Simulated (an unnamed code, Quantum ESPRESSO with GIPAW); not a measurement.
# Shieldings and field gradients in Na2SO4 (Thenardite)

Aim: the magnetic shielding tensor of every site in Na2SO4 (Thenardite) and the field gradients at its nuclei.

Solid-state NMR of this phase has given these values. 23Na quadrupolar coupling 2.6 MHz and 23Na asymmetry η_Q 0.6, in “Improved Magnetization Transfers among Quadrupolar Nuclei in Two-Dimensional Homonuclear Correlation NMR Experiments Applied to Inorganic Network Structures” (2020; PMC7024165), quoting earlier work. Signs of C_Q are not measured.

Program: Quantum ESPRESSO with GIPAW 8.0dev (patched build). Level of theory: DFT, PBEsol, plane-wave PAW (pslibrary 1.0.0 recipes), scalar-relativistic, GIPAW; a patched development version of the program. Results are calculated unless marked as measured.

This is a report of a sequence of runs, with most program output left out.

## 1. Set-up

It takes space group Fddd (No. 70, orthorhombic). Conventional cell: a = 5.868 Å, b = 9.829 Å, c = 12.302 Å, α = 90.00°, β = 90.00°, γ = 90.00°. Nearest to S lie 4 O at 1.50 Å. Na has 6 O at 2.33 to 2.52 Å nearest. Nearest to O lie 1 S at 1.50 Å and 3 Na at 2.33 to 2.52 Å. Farther neighbours and most contacts between anions are not listed.

The cell is an entry of the Crystallography Open Database.

This structure had its atoms relaxed beforehand (DFT, PBEsol, plane-wave PAW (pslibrary 1.0.0 recipes), Quantum ESPRESSO with GIPAW), starting from the database entry, since shieldings follow bond lengths closely.

## 2. The SCF step

First the ground state. The response equations take the occupied wavefunctions as exact, so conv_thr is set much tighter than for an energy. No empty states are asked for: the response is solved without them. The mesh has a spacing of 0.45 Å⁻¹ at most, and the FFT grid is set by hand so that the symmetry maps it on itself, as gipaw.x requires. The PAW files were made with ld1.x from the pslibrary 1.0.0 recipes, with GIPAW reconstruction switched on.

Contents of scf.in:

```
&control
  calculation = 'scf'
  prefix = 'x'
  outdir = './tmp/'
  pseudo_dir = './'
/
&system
  ibrav = 0
  nat = 14
  ntyp = 3
  ecutwfc = 75
  ecutrho = 450
  nbnd = 48
  nr1 = 108
  nr2 = 108
  nr3 = 108
/
&electrons
  conv_thr = 1.0d-10
  mixing_beta = 0.7
  electron_maxstep = 100
/
ATOMIC_SPECIES
  S 32.060 S.pbesol-n-kjpaw_psl.1.0.0-gipaw.UPF
  Na 22.990 Na.pbesol-spn-kjpaw_psl.1.0.0-gipaw.UPF
  O 15.999 O.pbesol-n-kjpaw_psl.1.0.0-gipaw.UPF
CELL_PARAMETERS angstrom
  0.00000000 4.91450000 6.15100000
  2.93400000 0.00000000 6.15100000
  2.93400000 4.91450000 0.00000000
ATOMIC_POSITIONS crystal
  S 0.50000000 0.50000000 0.50000000
  S 0.75000000 0.75000000 0.75000000
  Na 0.18526412 0.81473588 0.18526412
  Na 0.81473588 0.18526412 0.81473588
  Na 0.06473588 0.43526412 0.06473588
  Na 0.43526412 0.06473588 0.43526412
  O 0.48818175 0.37455347 0.33160708
  O 0.80565770 0.33160708 0.37455347
  O 0.33160708 0.80565770 0.48818175
  O 0.37455347 0.48818175 0.80565770
  O 0.76181825 0.87544653 0.91839292
  O 0.44434230 0.91839292 0.87544653
  O 0.91839292 0.44434230 0.76181825
  O 0.87544653 0.76181825 0.44434230
K_POINTS automatic
  3 3 3 0 0 0
```

On the command line:

```bash
$ mpirun -np 4 pw.x -nk 4 -in scf.in > scf.out
```

It converged in 33 cycles to an estimated accuracy of 1e-12 Ry, on 8 irreducible k-points.

## 3. GIPAW: job nmr

The job finds the current that a weak uniform field induces (applied as a long wave, q_gipaw) and the field that this current makes at each nucleus. On atoms with p or d valence electrons much of the paramagnetic part arises close to the nucleus, where the PAW partial waves rebuild the true states. pawproj makes the reconstruction use the PAW data sets' own projectors.

Contents of nmr.in:

```
&inputgipaw
  job = 'nmr'
  prefix = 'x'
  tmp_dir = './tmp/'
  restart_mode = 'from_scratch'
  verbosity = 'low'
  q_gipaw = 0.01
  spline_ps = .true.
  conv_threshold = 1.0d-11
  use_nmr_macroscopic_shape = .false.
  pawproj(1) = .true.
  pawproj(2) = .true.
  pawproj(3) = .true.
/
```

On the command line:

```bash
$ mpirun -np 4 gipaw.x -in nmr.in > nmr.out
```

Hardware: 4 MPI ranks.

The f-sum rule is met to 0.013 of 85.3 (0.02 %). Converged shieldings require that this miss be small, but a small miss does not prove them.

From the symmetric part of each tensor, with principal values σ11 ≤ σ22 ≤ σ33: σ_iso is their mean, the span is σ33 − σ11 and the skew 3(σ_iso − σ22)/span. (gipaw.x prints an anisotropy in another convention.)

| site | atom no. | atoms in cell | σ_iso (ppm) | span (ppm) | skew |
| --- | --- | --- | --- | --- | --- |
| S | 1 | 2 | 91.6 | 5.9 | -0.07 |
| Na | 3 | 4 | 547.0 | 20.9 | 0.23 |
| O | 7 | 8 | 78.7 | 139.1 | 0.87 |

The macroscopic shape term is switched off. For a spherical sample the valence susceptibility of this run would add about 7 ppm to every site, a rough estimate, since the susceptibility converges slowly and lacks part of the PAW terms. Differences within the crystal don't depend on it, but shieldings of different compounds can't be compared to better than a few ppm without it.

In this run the largest span is that of O (site symmetry 1), with principal values 29.3, 38.3 and 168.4 ppm. On O the most shielded direction lies along its short bond to S: a field along the bond can't mix the bonding orbital with those across it, so the paramagnetic term is smallest there.

## 4. Electric field gradients

23Na, 17O and 33S have a quadrupole moment, which couples to the field gradient and broadens the lines. The gradient is a property of the ground-state density and needs no response; it is taken from a second code that counts the whole PAW charge. C_Q = eQV_zz/h, with Q = 0.104 barn for 23Na, -0.02558 barn for 17O, -0.0694 barn for 33S.

This step: DFT, PBEsol, plane-wave PAW, default files (PAW set soft_2), scalar-relativistic, field gradients (unnamed code), on the same atoms.

Contents of input.yaml:

```yaml
crystal:
  lattice:
    - [0.0, 4.9145, 6.151]
    - [2.934, 0.0, 6.151]
    - [2.934, 4.9145, 0.0]
  atoms:
    - { symbol: S, position: [0.5, 0.5, 0.5] }
    - { symbol: S, position: [0.75, 0.75, 0.75] }
    - { symbol: Na, position: [0.1852641192, 0.8147358808, 0.1852641192] }
    - { symbol: Na, position: [0.8147358808, 0.1852641192, 0.8147358808] }
    - { symbol: Na, position: [0.0647358808, 0.4352641192, 0.0647358808] }
    - { symbol: Na, position: [0.4352641192, 0.0647358808, 0.4352641192] }
    - { symbol: O, position: [0.4881817533, 0.3745534692, 0.3316070771] }
    - { symbol: O, position: [0.8056577005, 0.3316070771, 0.3745534692] }
    - { symbol: O, position: [0.3316070771, 0.8056577005, 0.4881817533] }
    - { symbol: O, position: [0.3745534692, 0.4881817533, 0.8056577005] }
    - { symbol: O, position: [0.7618182467, 0.8754465308, 0.9183929229] }
    - { symbol: O, position: [0.4443422995, 0.9183929229, 0.8754465308] }
    - { symbol: O, position: [0.9183929229, 0.4443422995, 0.7618182467] }
    - { symbol: O, position: [0.8754465308, 0.7618182467, 0.4443422995] }
kpoints:
  mp_grid: { grid: [4, 4, 4] }
scf:
  occupations: { method: fixed }
hamiltonian:
  xc: pbesol
  pseudopotentials: { kind: paw, frozen_core: stored }
output:
  forces: false
  stress: false
  efg: { quadrupole_moments_barn: { S: -0.0694, Na: 0.104, O: -0.02558 } }
```

On the command line:

```bash
$ dft run input.yaml --threads 4 --pin off --max-ram 16384MiB --backend cpu --events-out ev --progress --plain --runs-dir out
```

Wall time 2.9 s (4 threads); peak memory 0.6 GiB; 9.3 s of CPU time.

Among nuclei of half-integer spin the second-order effect is largest for 17O on O (spin 5/2, C_Q -8.46 MHz): at 9.4 T it moves the centre of gravity of the MAS line by -146 ppm from δ_iso, and by a quarter of that at twice the field, by δ_Q = −(3/40)(C_Q/ν0)²(1 + η²/3)[I(I+1) − 3/4]/[I²(2I−1)²] × 10⁶ ppm with ν0 = 54.3 MHz.

## 5. From shieldings to shifts

A shielding is counted from the bare nucleus and a shift from a reference compound, with the opposite sign. Here the reference is a mean over several measured solids, with the slope held at one.

Reference lines, from the same functional and files: 23Na: δ = (539.3 − σ), zero at aqueous Na+, fitted to 4 measured values, from Na2Si2O5, NaCl, NaF and NaI, with a scatter of 2.1 ppm r.m.s., on σ without the shape term. Kinds of site that fitted badly were split off after the misses were seen, so the scatter is that of the points kept.

Covalently bonded atoms count as neighbours within 1.18 times the sum of their radii. Otherwise a cation's neighbours lie within 1.2 times its shortest bond (1.3 for large cations, each anion's radius taken off where they differ), and an anion's are the cations that count it.

| site | atom no. | atoms in cell | surroundings | bonds (Å) | δ_iso (ppm) | C_Q (MHz) | η_Q |
| --- | --- | --- | --- | --- | --- | --- | --- |
| S | 1 | 2 | SO4 | 1.497 | - | -0.51 | 0.47 |
| Na | 3 | 4 | NaO6 | 2.33 to 2.52 | -7.6 | -2.71 | 0.53 |
| O | 7 | 8 | non-bridging on S; 4 neighbours | 1.50 to 2.52 | - | -8.46 | 0.10 |

Simulated spectrum: 23Na fast MAS, 16.4 T (184.8 MHz), central transition to second order, lines broadened by 0.8 ppm; rigid lattice, with dipolar and J couplings and satellite transitions left out.

δ (ppm), intensity and a bar:
```
     -4.3       0.00 
     -5.0       0.00 
     -5.6       0.00 
     -6.3       0.01 
     -6.9       0.01 
     -7.5       0.05 #
     -8.2       0.29 #########
     -8.8       0.44 #############
     -9.5       0.49 ###############
    -10.1       0.55 ################
    -10.7       0.62 ###################
    -11.4       0.75 ######################
    -12.0       0.96 #############################
    -12.2       0.97 #############################
    -12.7       0.87 ##########################
    -13.3       0.78 #######################
    -14.0       0.77 #######################
    -14.6       0.87 ##########################
    -15.1       1.00 ##############################
    -15.2       0.99 ##############################
    -15.9       0.61 ##################
    -16.5       0.44 #############
    -17.1       0.38 ###########
    -17.8       0.34 ##########
    -18.5       0.29 #########
    -19.1       0.17 #####
    -19.7       0.11 ###
    -20.4       0.10 ###
    -21.0       0.09 ###
    -21.6       0.06 ##
    -22.3       0.01 
    -23.0       0.00 
    -23.6       0.00 
    -24.2       0.00 
    -24.9       0.00 
    -25.5       0.00
```

Most prominent maxima (ppm: height): -12.2: 0.97, -15.1: 1.00.

Simulated spectrum: 17O fast MAS, 18.8 T (108.6 MHz), central transition to second order, lines broadened by 1.5 ppm; the axis counts ppm from the isotropic position of O, as −Δσ; rigid lattice, with dipolar and J couplings and satellite transitions left out.

(offset (ppm), intensity): (-1.2, 0.00), (-4.3, 0.00), (-7.4, 0.01), (-10.5, 0.30), (-13.3, 0.69), (-15.9, 1.00), (-16.4, 0.94), (-19.5, 0.59), (-22.3, 0.49), (-25.4, 0.44), (-28.5, 0.40), (-31.3, 0.39), (-34.4, 0.37), (-37.4, 0.37), (-40.5, 0.37), (-43.4, 0.39), (-46.4, 0.41), (-49.5, 0.46), (-52.4, 0.56), (-54.7, 0.83), (-55.4, 0.77), (-58.5, 0.45), (-61.4, 0.08), (-64.4, 0.07), (-67.5, 0.06), (-70.6, 0.06), (-73.4, 0.06), (-76.5, 0.06), (-79.6, 0.05), (-82.4, 0.05), (-85.5, 0.05), (-88.6, 0.05), (-91.4, 0.02), (-94.5, 0.00), (-97.6, 0.00), (-100.4, 0.00)

Most prominent maxima (ppm: height): -15.9: 1.00, -54.7: 0.83.

## 6. Result

Each row names what was changed: another functional shows how far the paramagnetic term hangs on the exchange-correlation form.

Changes of σ_iso (ppm) against the run above (PBEsol, cutoffs 75 and 450 Ry, mesh 3×3×3).

| run | f-sum miss | S | Na | O |
| --- | --- | --- | --- | --- |
| LDA | 0.013 | -23.5 | -6.3 | -9.9 |

## 7. Against experiment

| quantity | site | measured | calculated | difference |
| --- | --- | --- | --- | --- |
| 23Na quadrupolar coupling (MHz) | Na | 2.6 | 2.71 | +0.11 |
| 23Na asymmetry η_Q () | Na | 0.6 | 0.53 | -0.07 |

## 8. Summary of results

```
23Na shift                       : -7.6 ppm
23Na size of C_Q                 : 2.71 MHz
17O shielding without shape term : 78.7 ppm
17O size of C_Q                  : 8.46 MHz
33S shielding without shape term : 91.6 ppm
33S size of C_Q                  : 0.51 MHz
```

**Reading.** 23Na has one site (NaO6), with isotropic shift -7.6 ppm and C_Q -2.71 MHz. The couplings are off by up to 4.4 %, good for this level of theory. A finer mesh and a higher cutoff were not carried through on these files. The largest change with the functional is 23.5 ppm in absolute shielding; part of that drops out once each functional has its own reference line. In PBE checks against another PAW code, field gradients made this way came out (cores as stored) 4 to 9 % larger on O (three silicas and corundum) and 6 % smaller on Al (corundum alone). This build of gipaw.x prints that it is not audited and that its numbers are no references by themselves. It also reports spline_ps as false although the input sets it; why was not traced. The field gradients use PAW files made for PBE. pw.x warned of eigenvalues not converged in some cycles of 1 ground-state run, which then met the threshold.

[Logs are printed without paths, hosts, clocks, repeated set-up lines and the standing remarks that a program may print on its own settings, such as how far it seeks lower states.]

[Hosts, paths, dates, database ids (printed as entryN), source tags and the programs' standing remarks are cut or masked in the printed files.]

[Where no reference line passes its bar on scatter, no shift is given, so a measured shift of this compound may stand uncompared.]
